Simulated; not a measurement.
# S_Si in Si (Fd-3m), charge +1, part 2 of 2

Aim: the structure, spin and electronic states of S_Si in Si (Fd-3m) with charge +1. The model is a cell of 432 host atoms with 1 Si taken out and 1 S put in.

Plane-wave PAW DFT, PBEsol; relaxation and single points of a defect supercell at fixed charge in a uniform background.

So far. Step 3 (Single point): The largest moments in the atoms' spheres: S175 0.04, Si188 0.04, Si248 0.04, Si178 0.04, Si176 0.04, Si198 0.00 μB.

**4. Single point**

Level of this step: plane-wave PAW DFT, PBEsol; single point of a supercell at fixed charge in a uniform background; PAW set soft_1.

The energy is taken again at one point at (¼, ¼, ¼), on the same structure. This run also reports how far each state near the gap is spread, and the spin density at the nuclei.

The sampling is now one point at (¼, ¼, ¼).

The input, qp1_M1.quarter/input.yaml:

```yaml
crystal:
  checkpoint: "../qp1_M1.relax.run"
  host: checkpoint
total_charge: 1
basis:
  ecutwfc: 420
  xc_grid: 2
hamiltonian:
  xc: pbesol
  pseudopotentials: { kind: paw, paw: { folder: soft_1 }, xc_functional: pbe }
kpoints:
  mp_grid: { grid: [1, 1, 1], shift: [0.25, 0.25, 0.25] }
magnetization:
  spin_polarized: true
  initial_magnetization: 1
  spin_locking: { lock_magnetization: hard }
scf:
  occupations: { method: fixed }
  max_iter: 60
output:
  forces: true
  charged_corrections:
    epsilon: 13.28
    static_epsilon: 13.28
    defect_position: [0.458333, 0.458333, 0.625]
  eigenvalues: true
  eigenstates: { localisation: true }
  efg: {}
checkpoint:
  read: "../qp1_M1.relax.run"
  write: "../qp1_M1.quarter.run"
  compress: false
  write_wavefunctions: false
  write_every: 100000
```

On the command line:

```bash
dft run input.yaml --threads 32 --pin off --max-ram 84787MiB --backend cuda --events-out ev --progress --plain --runs-dir out --max-vram 78GiB
```

Numbers of over 12 decimals in the logs are rounded to 6 here.

The program printed:

```text
[...]
GPU FFT provider: cuFFT
GPU libraries: cuBLAS 13.8.1, cuFFT 12.4.0, cuSOLVER 12.3.2
[...]
Crystal: 432 atoms, lattice volume = 8662.177 Å³
Basis set: ecut = 420 eV, 169407 PW (Γ), exchange–correlation on 320×320×320 points (8 copies of the dense FFT grid, shifted against one another)
Bands: 1297, of which v1, the nominal top of the filled ones, is band 865 counted from 1 (864 counted from 0)
Symmetry: 1 space group operations
[...]
k-points: 1
[...]
GPU buffer pool allocated for 4096000 grid points (all kernels)
[...]
GPU projectors: on the FFT box's points about the atoms, with room for 4022424 of them (8 bands a pass); [...]
[...]
SCF iter   7: F=-268751.781505 eV  HF=-268751.781505 eV  |Δ(HF+E_count)|=   1.19e-8  Δρ=1.74e-7 (↑1.74e-7 ↓1.74e-7)  dr2=5.00e-8  dr2_m=5.03e-11  M=1.000 μB ∫|m|=1.137 μB  Hψ=24119
[...]
Per-site moments (μB) at R_I (Å): [(9.452657273078552e-5, 0.970203), (2.2621092272724484e-5, 0.970230), (0.000117233, 0.970273), [... 6 left out ...]
Free energy (F): -268751.781505 eV
[...]
Internal energy: -268751.781505 eV  (E = F + TS)
E sigma→0 (E₀):  -268751.781505 eV
Fermi energy:    6.385768 (↑ 6.385768, ↓ 6.119249) eV
[...]
--- Forces (eV/Å), atoms counted from 1 ---
  atom   1  Si     0.00031680     0.01227877     0.00906957
  atom   2  Si    -0.00035611    -0.00856783    -0.00137905
  [... 4 atoms left out ...]
  [... 426 more lines of this table ...]
  max |Σ_I F_I| component: 7.06e-6 eV/Å
--- PAW observables at the nuclei: V_zz in 10²¹ V/m², potentials from the cell's mean, atoms counted from 1 ---
  [...]
--- Charged-cell corrections in eV (Makov–Payne, q = +1.000 e, ε = 13.280) ---
[...]
E_corr1          = +0.076247  (monopole, q²α_M/2εL)
[...]
--- Band table (eV) ---
[...]
[key lines of the parts left out:]
SCF converged after 7 iterations
Magnetization: 1.0000 μB (865.0000 up, 864.0000 down)
```

Wall time 54 s (1 × NVIDIA GB200 with 32 threads of Arm Neoverse V2, shared host); peak memory 11 GiB; 16 min of CPU time.

Reading the cycles: dr2 is the Hartree energy of the density residual (eV), the measure of convergence; HF is the Harris–Foulkes estimate of the energy, which meets the free energy F at convergence.

Under PBEsol at one point at (¼, ¼, ¼) the largest force component on this structure is 0.04 eV/Å.

From eigenstates.tsv, first k-point; energies on the run's zero. The participation number counts the atoms that a state is spread over, of 432; bands count from 0.

```csv
spin,band,energy (eV),occupation,participation,largest share on,share
down,858,5.806,1.00,368.7,Si109,0.00
down,859,5.869,1.00,397.5,Si398,0.00
down,860,5.870,1.00,397.0,Si278,0.00
down,861,5.902,1.00,395.7,Si421,0.00
down,862,6.119,1.00,416.9,Si421,0.00
down,863,6.119,1.00,416.7,Si421,0.00
down,864,6.483,0.00,36.5,Si188,0.07
down,865,6.747,0.00,381.5,S175,0.01
down,866,6.748,0.00,382.1,S175,0.01
down,867,6.765,0.00,335.4,Si176,0.02
down,868,6.801,0.00,398.4,Si178,0.01
up,859,5.869,1.00,396.1,Si398,0.00
up,860,5.869,1.00,395.6,Si278,0.00
up,861,5.901,1.00,394.3,Si421,0.00
up,862,6.118,1.00,416.2,Si421,0.00
up,863,6.118,1.00,416.1,Si421,0.00
up,864,6.386,1.00,31.4,Si188,0.08
up,865,6.740,0.00,346.3,S175,0.01
up,866,6.740,0.00,347.4,S175,0.01
up,867,6.755,0.00,300.7,Si176,0.02
up,868,6.794,0.00,386.3,Si178,0.01
up,869,6.794,0.00,386.4,Si188,0.01
```

Under PBEsol at one point at (¼, ¼, ¼), the highest filled state is spin up, spread over 31 of 432 atoms, and the lowest empty one, 0.10 eV above it, is spin down, spread over 36 of 432 atoms.

The largest moments in the atoms' spheres: Si188 0.04, Si248 0.04, Si178 0.04, S175 0.04, Si176 0.03, Si198 0.00 μB.

Isotropic hyperfine couplings from the contact spin densities (Fermi contact term with core polarisation, no dipolar part), the largest:

```csv
atom,isotope,distance from the centre (Å),contact spin density (e/Å³),A (MHz)
S175,33S,0.00,5.45,277.3
Si188,29Si,2.44,0.198,-26.1
Si248,29Si,2.44,0.195,-25.7
Si178,29Si,2.44,0.194,-25.6
Si55,29Si,7.68,0.115,-15.1
Si195,29Si,7.68,0.114,-15.1
Si295,29Si,7.68,0.114,-15.1
Si35,29Si,7.68,0.114,-15.0
Si155,29Si,7.68,0.114,-15.0
Si315,29Si,7.68,0.114,-15.0
```

From the caveats of place-levels on the PBEsol run of this state at one point at (¼, ¼, ¼), each cut to its opening words:

- charge +1 (1 μB): how wide its charge is, is not read beside other atoms or cores, and a band state would take no correction

**5. Results**

| Quantity | Value |
| --- | --- |
| charge | +1 |
| total moment | 1.00 μB, locked in the input |
| energy gained in the first finished relaxation of this state as set up | 4.78 eV, from the randomly displaced start |
| largest displacement from the ideal sites | 0.09 Å |
| neighbours of S175 | Si 2.44, Si 2.44, Si 2.44, Si 2.44, Si 3.84, Si 3.84, Si 3.84, Si 3.84, Si 3.84, Si 3.85, Si 3.85, Si 3.85, Si 3.85, Si 3.85 Å |
| correction by place-levels, image charge and alignment (PBEsol) | 0.08 eV |
| move of S175 off its site | 0.00 Å |
| largest moment in an atom's sphere | 0.04 μB on S175, 0.0 Å from the centre; 4 others come within a tenth of that |
| highest filled state at the first k-point | spin up, spread over 31 of 432 atoms |
| lowest empty state at the first k-point | 0.10 eV above it, spin down, spread over 36 of 432 atoms |
| largest moment in an atom's sphere | 0.04 μB on Si188, 2.4 Å from the centre; 3 others come within a tenth of that |
| largest contact hyperfine coupling | 277 MHz (33S, S175) |

At charge +1 the cell relaxes by 4.78 eV from its start (a figure that depends in part on that start) in its first finished relaxation; after the last one (PBEsol) atoms stand up to 0.09 Å from the ideal sites; at the first k-point the highest filled state is spread over 31 of 432 atoms and the lowest empty one lies 0.10 eV above it. place-levels (PBEsol) holds charge +1 at 1 μB, and puts (+2/+1) at 0.00 eV (with band filling) above the valence top, with a gap of 0.46 eV. The energy fell by 4.775 eV from the randomly displaced start; against the sites as typed, Si248 ends farthest off, by 0.09 Å. Limits: one k-point off the zone centre stands for the whole zone; PBEsol makes the gap too small and tends to spread out bound carriers.

[Logs are printed without paths, hosts, clocks, repeated set-up lines and the standing remarks that a program may print on its own settings, such as how far it seeks lower states.]

[Hosts, paths, dates, database ids (printed as entryN), source tags and the programs' standing remarks are cut or masked in the printed files.]

[A defect's name tells the site on which it was built; relaxed atoms can leave that site.]

[For some hosts the program warned that the k-mesh of the response run may be too coarse for force constants and the static dielectric constant; such warnings are not shown here.]
